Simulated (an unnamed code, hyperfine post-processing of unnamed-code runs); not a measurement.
# 1H NMR of paramagnetic Ni(OH)2

Wanted: contact shifts and dipolar anisotropies of 1H and 17O in paramagnetic Ni(OH)2 at 340 K.

Main program and level: unnamed code; DFT, PBEsol+U, plane-wave PAW, default files (PAW set soft_2), collinear spin, scalar-relativistic.

**1. Set-up**

Symmetry: P-3m1, No. 164, trigonal system. The conventional cell has a = 3.127 Å, b = 3.127 Å, c = 4.606 Å, α = 90.00°, β = 90.00°, γ = 120.00°. Ni has 6 O at 2.07 Å nearest. Nearest to O lie 1 H at 0.98 Å and 3 Ni at 2.07 Å. Nearest to H lie 1 O at 0.98 Å. Farther neighbours and most contacts between anions are not listed.

The cell is an entry of the Crystallography Open Database; it need not be the form that is stable at ambient conditions. The run's cell holds 10 atoms, a multiple of the primitive cell, so that one ion can be reversed against another. The atoms were relaxed beforehand at this level of theory at fixed cell, with all moments parallel.

**2. All moments parallel**

The hyperfine field is read from the state with all Ni moments parallel, which stands for the saturated paramagnet. A Hubbard U holds the open shell closer to the ion than the plain functional does, which changes how much spin reaches the ligands.

input.yaml reads:

```yaml
crystal:
  lattice:
    - [3.1268, 0.0, 0.0]
    - [-3.1268, 5.41577646, 0.0]
    - [0.0, 0.0, 4.606]
  atoms:
    - { symbol: Ni, position: [0.0, 0.0, 0.0], spin: 2.0 }
    - { symbol: Ni, position: [0.0, 0.5, 0.0], spin: 2.0 }
    - { symbol: O, position: [0.6666662929, 0.1666662929, 0.7798432948] }
    - { symbol: O, position: [0.6666662929, 0.6666662929, 0.7798432948] }
    - { symbol: O, position: [0.3333337071, 0.3333337071, 0.2201567052] }
    - { symbol: O, position: [0.3333337071, 0.8333337071, 0.2201567052] }
    - { symbol: H, position: [0.6666621001, 0.1666621001, 0.5679466388] }
    - { symbol: H, position: [0.6666621001, 0.6666621001, 0.5679466388] }
    - { symbol: H, position: [0.3333378999, 0.3333378999, 0.4320533612] }
    - { symbol: H, position: [0.3333378999, 0.8333378999, 0.4320533612] }
magnetization:
  spin_polarized: true
kpoints:
  mp_grid: { grid: [8, 8, 5] }
scf:
  lower_state_search: "off"
  occupations: { method: fermi_dirac, width: 0.02 }
hamiltonian:
  xc: pbesol
  hubbard: [{ species: Ni, l: d, u_eff: 5 }]
output:
  efg:
    contact_densities: true
    quadrupole_moments_barn: { Ni: 0.162, O: -0.02558, H: 0.00285783 }
  forces: false
  write_density: true
  write_potential: true
  elf: true
  volumetric_format: npy
```

Command:

```console
$ dft run input.yaml --threads 4 --pin off --max-ram 8192MiB --backend cpu --events-out ev --progress --plain --runs-dir out
```

Numbers of over 12 decimals in the logs are rounded to 6 here.

Output:

```text
[a pick of lines, long numbers rounded; other set-up, energy and force rows are left out]
Functional definition: PBEsol
Crystal: 10 atoms, lattice volume = 77.998 Å³
Basis set: ecut = 420 eV, 1527 PW (Γ)
Symmetry: 8 space group operations
Magnetic group: BNS 12.58 (UNI 65), of the structure as read, at distance tolerance 4.3e-5 Å
k-points: 105 of 320
Functional: x = pbesol(κ = 0.804, μ = 0.123457), c = pbesol(β = 0.046)
SCF iter   1: F=—  HF=-13928.534517 eV  |F-HF|=—  |Δ(HF+E_count)|=         —  Δρ=3.55e-1 (↑9.41e-2 ↓3.55e-1)  dr2=1.24e2  dr2_m=1.38e1  M=0.488 μB ∫|m|=0.499 μB  β_m=0.30  ethr=3.10e-3  ⟨swp⟩=5.7  Hψ=34133  notcnv=0  defer=16
preconditioner: auto → Kerker (q_TF=auto, 2.640 Å⁻¹)  [metal: Δε(μ)=0.017 eV  Ē_g=16.639 eV  σ=0.020 eV  W_gap=0.21  n_scr=20 (ndim 8)  ℏωp=29.1 eV  f_vac=0.003  D(μ)=3.44/eV (n_scr^D=34)]
SCF iter   2: F=—  HF=-13911.093428 eV  |F-HF|=—  |Δ(HF+E_count)|=    1.74e1  Δρ=6.50e-2 (↑6.23e-2 ↓6.50e-2)  dr2=7.02e0  dr2_m=1.27e0  M=4.000 μB ∫|m|=4.015 μB  β_m=0.30  ethr=3.10e-3  ⟨swp⟩=4.0  Hψ=24578  notcnv=0  defer=914
preconditioner: auto → Resta (q_TF=auto, 2.640 Å⁻¹)  ε∞=4.7  [insulator: Δε(μ)=0.564 eV  Ē_g=15.160 eV  σ=0.020 eV  W_gap=1.00  n_scr=20 (ndim 8)  ℏωp=29.1 eV  f_vac=0.001  D(μ)=0.00/eV (n_scr^D=0)  ε∞_Penn≈4.7]
SCF iter   3: F=—  HF=-13910.801098 eV  |F-HF|=—  |Δ(HF+E_count)|=   2.92e-1  Δρ=5.25e-2 (↑3.84e-2 ↓5.25e-2)  dr2=3.67e0  dr2_m=7.75e-1  M=4.000 μB ∫|m|=4.024 μB  β_m=0.30  ethr=3.10e-3  ⟨swp⟩=2.4  Hψ=16228  notcnv=0  defer=1247
SCF iter   4: F=—  HF=-13911.131245 eV  |F-HF|=—  |Δ(HF+E_count)|=   3.30e-1  Δρ=3.70e-2 (↑2.58e-2 ↓3.70e-2)  dr2=1.76e0  dr2_m=2.80e-1  M=4.000 μB ∫|m|=4.035 μB  β_m=0.64  ethr=3.10e-3  ⟨swp⟩=2.1  Hψ=11989  notcnv=0  defer=1405
SCF iter   5: F=—  HF=-13912.393338 eV  |F-HF|=—  |Δ(HF+E_count)|=    1.26e0  Δρ=8.95e-3 (↑8.27e-3 ↓8.95e-3)  dr2=5.81e-2  dr2_m=2.75e-2  M=4.000 μB ∫|m|=4.057 μB  β_m=0.79  ethr=2.76e-3  ⟨swp⟩=3.1  Hψ=15232  notcnv=0  defer=1399
SCF iter   6: F=—  HF=-13912.521726 eV  |F-HF|=—  |Δ(HF+E_count)|=   1.28e-1  Δρ=1.69e-2 (↑8.50e-3 ↓1.69e-2)  dr2=3.04e-1  dr2_m=1.62e-2  M=4.000 μB ∫|m|=4.059 μB  β_m=0.79  ethr=9.07e-5  ⟨swp⟩=3.2  Hψ=19628  notcnv=0  defer=1318
SCF iter   7: F=—  HF=-13912.448211 eV  |F-HF|=—  |Δ(HF+E_count)|=   7.35e-2  Δρ=2.46e-3 (↑1.05e-3 ↓2.46e-3)  dr2=4.87e-3  dr2_m=1.26e-3  M=4.000 μB ∫|m|=4.052 μB  β_m=0.89  ethr=9.07e-5  ⟨swp⟩=3.0  Hψ=17020  notcnv=0  defer=1318
SCF iter   8: F=—  HF=-13912.449762 eV  |F-HF|=—  |Δ(HF+E_count)|=   1.55e-3  Δρ=5.79e-4 (↑3.57e-4 ↓5.79e-4)  dr2=4.69e-4  dr2_m=1.45e-5  M=4.000 μB ∫|m|=4.049 μB  β_m=0.95  ethr=7.60e-6  ⟨swp⟩=2.0  Hψ=15336  notcnv=0  defer=1335
SCF iter   9: F=—  HF=-13912.449897 eV  |F-HF|=—  |Δ(HF+E_count)|=   1.36e-4  Δρ=1.92e-4 (↑6.68e-5 ↓1.92e-4)  dr2=4.17e-5  dr2_m=4.16e-6  M=4.000 μB ∫|m|=4.049 μB  β_m=0.97  ethr=7.33e-7  ⟨swp⟩=2.2  Hψ=11209  notcnv=0  defer=1335
SCF iter  10: F=—  HF=-13912.449914 eV  |F-HF|=—  |Δ(HF+E_count)|=   1.67e-5  Δρ=5.05e-5 (↑2.57e-5 ↓5.05e-5)  dr2=3.20e-6  dr2_m=3.20e-7  M=4.000 μB ∫|m|=4.049 μB  β_m=0.99  ethr=6.52e-8  ⟨swp⟩=2.0  Hψ=11836  notcnv=0  defer=1335
SCF iter  11: F=—  HF=-13912.449916 eV  |F-HF|=—  |Δ(HF+E_count)|=   1.51e-6  Δρ=2.34e-5 (↑1.53e-5 ↓2.34e-5)  dr2=7.50e-7  dr2_m=4.75e-8  M=4.000 μB ∫|m|=4.049 μB  β_m=0.81  ethr=5.01e-9  ⟨swp⟩=2.2  Hψ=13770  notcnv=0  defer=1335
SCF iter  12: F=-13912.449916 eV  HF=-13912.449916 eV  |F-HF|=1.04e-8  |Δ(HF+E_count)|=   1.41e-7  Δρ=4.75e-6 (↑2.74e-6 ↓4.75e-6)  dr2=1.20e-8  dr2_m=4.78e-9  M=4.000 μB ∫|m|=4.049 μB  ethr=1.56e-10  ⟨swp⟩=8.7  Hψ=41379  notcnv=0
SCF 1 converged in 12 iterations: F = -13912.449916 eV  dr2 = 1.20e-8
SCF converged after 12 iterations
Magnetization: 4.0000 μB (34.0000 up, 30.0000 down)
Absolute magnetization: 4.0456 μB (∫|ρ↑−ρ↓|, with the PAW one-centre terms)
Per-site moments (μB) at R_I (Å): [(1.690806, 0.854108), (1.690806, 0.854108), (0.053257, 0.402598), (0.053257, 0.402598), (0.053257, 0.402598), (0.053257, 0.402598), (0.00105737, 0.402598), (0.00105737, 0.402598), (0.00105737, 0.402598), (0.00105737, 0.402598)]
Free energy (F): -13912.449916 eV
Fermi energy:    7.843235 eV
--- PAW observables at the nuclei: V_zz in 10²¹ V/m², potentials from the cell's mean, atoms counted from 1 ---
  atom   1  Ni V_zz =    -0.306742   η = 0.0029   by run symmetry: allowed   C_q = -1.2016 MHz
            electrostatic potential = -3564.747627 V   contact ρ = 130110.698442 e/Å³   contact ρ_s (e/Å³): all electrons -2.470183, valence +2.696953
  atom   2  Ni V_zz =    -0.306742   η = 0.0029   by run symmetry: allowed   C_q = -1.2016 MHz
            electrostatic potential = -3564.747627 V   contact ρ = 130110.698442 e/Å³   contact ρ_s (e/Å³): all electrons -2.470183, valence +2.696953
  atom   3  O  V_zz =   +11.115413   η = 0.0000   by run symmetry: allowed   C_q = -6.8751 MHz
            electrostatic potential = -620.691274 V   contact ρ = 2142.035746 e/Å³   contact ρ_s (e/Å³): all electrons +1.458843, valence +1.630086
  atom   4  O  V_zz =   +11.115413   η = 0.0000   by run symmetry: allowed   C_q = -6.8751 MHz
            electrostatic potential = -620.691274 V   contact ρ = 2142.035746 e/Å³   contact ρ_s (e/Å³): all electrons +1.458843, valence +1.630086
  atom   5  O  V_zz =   +11.115413   η = 0.0000   by run symmetry: allowed   C_q = -6.8751 MHz
            electrostatic potential = -620.691274 V   contact ρ = 2142.035746 e/Å³   contact ρ_s (e/Å³): all electrons +1.458843, valence +1.630086
  atom   6  O  V_zz =   +11.115413   η = 0.0000   by run symmetry: allowed   C_q = -6.8751 MHz
            electrostatic potential = -620.691274 V   contact ρ = 2142.035746 e/Å³   contact ρ_s (e/Å³): all electrons +1.458843, valence +1.630086
  atom   7  H  V_zz =    +4.057904   η = 0.0000   by run symmetry: allowed   C_q = +0.2804 MHz
            electrostatic potential = -38.923601 V   contact ρ = 2.960748 e/Å³   contact ρ_s (e/Å³): all electrons +0.001685, valence +0.001647
  atom   8  H  V_zz =    +4.057904   η = 0.0000   by run symmetry: allowed   C_q = +0.2804 MHz
            electrostatic potential = -38.923601 V   contact ρ = 2.960748 e/Å³   contact ρ_s (e/Å³): all electrons +0.001685, valence +0.001647
  atom   9  H  V_zz =    +4.057904   η = 0.0000   by run symmetry: allowed   C_q = +0.2804 MHz
            electrostatic potential = -38.923601 V   contact ρ = 2.960748 e/Å³   contact ρ_s (e/Å³): all electrons +0.001685, valence +0.001647
  atom  10  H  V_zz =    +4.057904   η = 0.0000   by run symmetry: allowed   C_q = +0.2804 MHz
            electrostatic potential = -38.923601 V   contact ρ = 2.960748 e/Å³   contact ρ_s (e/Å³): all electrons +0.001685, valence +0.001647
--- Band table (eV; the first three rows and the last of 210) ---
  k-point 0 ↑: bands = ["-96.8981", "-96.8974", "-57.4580", "-57.4496", "-57.4468", "-57.4468", "-57.3328", "-57.3313", "-13.2462", "-12.3190", "-12.0939", "-11.8065", "-2.3415", "-0.6051", "-0.3321", "0.3973", "0.3973", "0.5103", "0.7459", "2.0213", "2.5543", "2.5543", "2.5881", "2.8359", "2.8983", "3.0728", "3.4882", "3.6042", "4.1316", "4.9960", "4.9960", "6.2572", "6.2572", "6.4120", "9.2262", "13.3472", "13.5033", "15.0004", "15.5540", "17.2110", "18.2288", "19.0518", "20.4287", "21.7645"]
  k-point 1 ↑: bands = ["-96.8981", "-96.8974", "-57.4580", "-57.4496", "-57.4468", "-57.4468", "-57.3328", "-57.3313", "-13.1300", "-12.3158", "-12.0891", "-11.9721", "-2.0336", "-0.9088", "-0.3514", "0.4031", "0.4031", "0.7218", "0.7733", "1.5120", "2.5537", "2.5537", "2.6177", "2.8174", "2.8951", "3.0995", "3.4725", "3.7077", "4.3452", "4.9365", "4.9365", "6.3047", "6.3195", "6.3196", "9.8066", "13.3203", "13.4838", "14.8043", "15.8479", "16.8183", "17.7619", "19.3716", "20.6138", "20.7948"]
  k-point 2 ↑: bands = ["-96.8981", "-96.8974", "-57.4580", "-57.4496", "-57.4468", "-57.4468", "-57.3328", "-57.3314", "-12.8089", "-12.3706", "-12.3106", "-12.0812", "-1.3188", "-1.2292", "-0.3955", "0.4124", "0.4124", "0.5449", "0.6844", "0.9541", "2.5528", "2.5528", "2.6660", "2.8914", "3.0667", "3.1125", "3.3869", "3.8894", "4.5419", "4.8495", "4.8495", "6.1154", "6.4105", "6.4105", "10.9891", "13.2903", "13.4002", "14.1182", "16.6038", "16.6912", "17.3397", "18.7673", "18.9738", "20.8658"]
  k-point 104 ↓: bands = ["-94.7208", "-94.7208", "-55.3015", "-55.3015", "-55.2967", "-55.2967", "-55.2660", "-55.2660", "-12.0200", "-12.0200", "-11.8711", "-11.8711", "-0.5060", "-0.5060", "-0.2054", "-0.2054", "2.5375", "2.5375", "2.9030", "2.9030", "3.3834", "3.3834", "3.6576", "3.6576", "3.9741", "3.9741", "4.4666", "4.4666", "4.8991", "4.8991", "10.0093", "10.0093", "10.1956", "10.1956", "13.8378", "13.8378", "15.3912", "15.3912", "16.5109", "16.5109", "17.0820", "17.0820", "18.9043", "18.9043"]
Occupation matrices written to <dir>
```

Run time: 14 s. Hardware: 4 threads of Arm Neoverse V2, shared host; peak memory 0.88 GiB; 54 s of CPU time.

The cell holds 4.00 μB on 2 Ni, so S = 1.00. The contact field is B = (2μ₀/3) μB ρ_s, 7.769 T for 1 e/Å³, and A_iso = γB/(2πS) sums over all ions. The valence part leaves out the polarisation of the shells that the files keep in the core (H has none; for Li and Na most or all inner electrons count as valence):

```tsv
site	atom	atoms in cell	links to Ni	field (T)	valence part (T)	A_iso (MHz)
H	7	4	3 Ni through links of 119° (3)	0.0131	0.0128	0.557
O	3	4	bonded to 3 Ni at 2.07 Å	11.3	12.7	-65.4
```

Spin density in the bc plane at fractional x = 0.333, with atoms of O and H within 0.2 Å of it.

Values in e/Å³, 7 rows by 16 columns, each cell a mean:
```
0.02 0.05 0.02 0.00 0.00 0.00 0.00 0.00 0.02 0.05 0.02 0.00 0.00 0.00 0.00 0.00
0.00 0.00 0.00 0.00 0.00 0.00 0.00 0.00 0.00 0.00 0.00 0.00 0.00 0.00 0.00 0.00
0.00 0.00 0.00 0.00 0.00 0.00 0.00 0.00 0.00 0.00 0.00 0.00 0.00 0.00 0.00 0.00
0.00 0.00 0.00 0.00 0.00 0.00 0.00 0.00 0.00 0.00 0.00 0.00 0.00 0.00 0.00 0.00
0.00 0.00 0.00 0.01 0.03 0.02 0.03 0.01 0.00 0.00 0.00 0.01 0.03 0.02 0.03 0.01
0.00 0.00 0.00 0.01 0.09 0.17 0.12 0.01 0.00 0.00 0.00 0.01 0.09 0.17 0.12 0.01
0.01 0.01 0.01 0.00 0.00 0.02 0.01 0.00 0.01 0.01 0.01 0.00 0.00 0.02 0.01 0.00
```
Columns run along b (6.3 Å), rows up along c (4.6 Å). Atoms in or near the plane, at fractional coordinates: O at (0.33, 0.22), O at (0.83, 0.22), H at (0.33, 0.43), H at (0.83, 0.43).

**3. One ion reversed at a time**

Above the ordering point the moments are not free: their couplings set the Weiss constant, which scales every shift. Reversing one ion measures these couplings, and shows at once how much of each shift that ion sends.

input.yaml, as its differences from that of step 2:

```diff
@@ -6,4 +6,4 @@
   atoms:
-    - { symbol: Ni, position: [0.0, 0.0, 0.0], spin: 2.0 }
-    - { symbol: Ni, position: [0.0, 0.5, 0.0], spin: 2.0 }
+    - { symbol: Ni, position: [0.0, 0.0, 0.0], spin: -1.7 }
+    - { symbol: Ni, position: [0.0, 0.5, 0.0], spin: 1.7 }
     - { symbol: O, position: [0.6666662929, 0.1666662929, 0.7798432948] }
@@ -31,5 +31 @@
   forces: false
-  write_density: true
-  write_potential: true
-  elf: true
-  volumetric_format: npy
```

Output:

```text
[a pick of lines, long numbers rounded; other set-up, energy and force rows are left out]
[...]
atom   1  Ni V_zz =    -0.380471   η = 0.3148   by run symmetry: allowed   C_q = -1.4904 MHz
[...]
atom   2  Ni V_zz =    -0.380448   η = 0.3149   by run symmetry: allowed   C_q = -1.4903 MHz
[...]
atom   3  O  V_zz =   +11.043734   η = 0.0189   by run symmetry: allowed   C_q = -6.8308 MHz
[...]
atom   4  O  V_zz =   +11.043747   η = 0.0189   by run symmetry: allowed   C_q = -6.8308 MHz
[...]
atom   5  O  V_zz =   +11.043747   η = 0.0189   by run symmetry: allowed   C_q = -6.8308 MHz
[...]
atom   6  O  V_zz =   +11.043734   η = 0.0189   by run symmetry: allowed   C_q = -6.8308 MHz
[...]
atom   7  H  V_zz =    +4.058440   η = 0.0009   by run symmetry: allowed   C_q = +0.2804 MHz
[...]
atom   8  H  V_zz =    +4.058435   η = 0.0009   by run symmetry: allowed   C_q = +0.2804 MHz
[...]
atom   9  H  V_zz =    +4.058435   η = 0.0009   by run symmetry: allowed   C_q = +0.2804 MHz
[...]
atom  10  H  V_zz =    +4.058440   η = 0.0009   by run symmetry: allowed   C_q = +0.2804 MHz
[...]
Occupation matrices written to <dir>
```

The job ended after 17 s (4 threads; peak memory 0.88 GiB; 67 s of CPU time).

The parallel state has -13912.4499 eV at zero smearing. Each flip reverses one ion with all its periodic images. It gives an energy and, by half the change of the contact field, the share of that set of ions in each shift at 340 K (ppm; atoms of one site can get unlike shares):

```tsv
atom reversed	energy (eV)	change (meV)	H	O
Ni1	-13912.4500	0.0	8.1 / 26	10200 / 19700
```

In mean-field theory Θ = ΔE (S + 1) / (6 S k_B): Θ = 0 K. Couplings between an ion and its own images are missing, and in this cell images lie no farther than 1.2 times the shortest distance between magnetic ions, so couplings that may matter are lost and this Θ is not relied on. Θ = 0 is used for the shifts.

**4. Cost against result**

Spin transfer to the ligands hangs on how far the functional delocalises the open shell, so other levels show how much the fields depend on it.

Contact fields (T) with all moments parallel; times on 4 threads of Arm Neoverse V2, shared host.

```tsv
level	moment (μB)	time	H	O
PBEsol +U Ni 5 eV	4.00	14 s	0.0131	11.3
PBEsol +U Ni 4 eV	4.00	14 s	0.0131	11.9
PBEsol +U Ni 6.2 eV	4.00	18 s	0.0130	10.6
```

**5. Scaling to the paramagnet**

The shift is δ = B · g μB (S + 1) / (3 k_B (T − Θ)) with g = 2; at 340 K and Θ = 0 K one tesla gives 2634 ppm. The anisotropy is a sum over point dipoles on the Ni ions, scaled alike; on atoms bound to Ni, spin in their own p shell adds an anisotropy that this leaves out.

```tsv
site	nucleus	δ_iso (ppm)	reduced anisotropy (ppm)	asymmetry
H	1H	34	768	0.00
O	17O	29900	-457	0.00
```

The reduced anisotropy is δ_zz − δ_iso, with zz the principal value farthest from δ_iso. The Weiss constant adds its own doubt: exchange couplings from semilocal functionals with a U can miss even their sign, and a Θ lower by 100 K would lower every shift by 23 %.

1H MAS at 9.4 T (400.2 MHz), 20 kHz, 340 K; contact and dipolar shift alone, no orbital or quadrupolar part; lines under 1.5 % of the strongest are left out. NMR lines, with heights relative to the strongest:

```tsv
position (ppm)	label	intensity
-465.2	H -10	3.6
-415.3	H -9	11
-365.3	H -8	37
-315.3	H -7	89
-265.3	H -6	100
-215.4	H -5	72
-165.4	H -4	51
-115.4	H -3	20
-65.5	H -2	27
-15.5	H -1	38
34.5	H centre	39
84.5	H +1	26
134.4	H +2	18
184.4	H +3	34
234.4	H +4	27
284.3	H +5	15
334.3	H +6	30
384.3	H +7	20
434.3	H +8	25
484.2	H +9	15
534.2	H +10	19
584.2	H +11	23
634.1	H +12	24
684.1	H +13	20
734.1	H +14	13
784.1	H +15	7.4
834.0	H +16	3.6
884.0	H +17	1.5
```

**6. Summary of results**

```
spin of Ni                                   : 1.00
Weiss constant, mean field (rough, not used) : 0 K
1H contact shift at 340 K, Θ = 0 K           : 34 ppm
17O contact shift at 340 K, Θ = 0 K          : 29900 ppm
```

In words: At 340 K the Ni moments shift 1H on H by 34 ppm and 17O on O by 29900 ppm, scaled with a pure Curie law. No measured Weiss constant is at hand, and the one from single flips is too rough to scale with, so the shifts are given for a pure Curie law; each 30 K of Θ would move them by about 9 %. Over the levels shown that keep the moment, the field at H runs from 0.0130 T (PBEsol +U Ni 6.2 eV) to 0.0131 T (PBEsol +U Ni 4 eV). 2 further runs of this session (trial settings, or flips that did not finish) are not shown. All this holds only well above the ordering temperature and the strongest exchange, neither of which is computed. The orbital (chemical) shift and the pseudocontact shift from g anisotropy are not included. g = 2 is used; Ni²⁺ has g near 2.2, which would raise the shifts by about a tenth. For anions bound to the magnetic ion the point-dipole anisotropy lacks the spin in their own p orbitals, and their lines are broad and relax fast. The dipole sum is for a spherical crystallite; bulk susceptibility, which broadens real lines, and quadrupolar couplings are left out.

[Logs are printed without paths, hosts, clocks, repeated set-up lines and the standing remarks that a program may print on its own settings, such as how far it seeks lower states.]

[Hosts, paths, dates, database ids (printed as entryN), source tags and the programs' standing remarks are cut or masked in the printed files.]
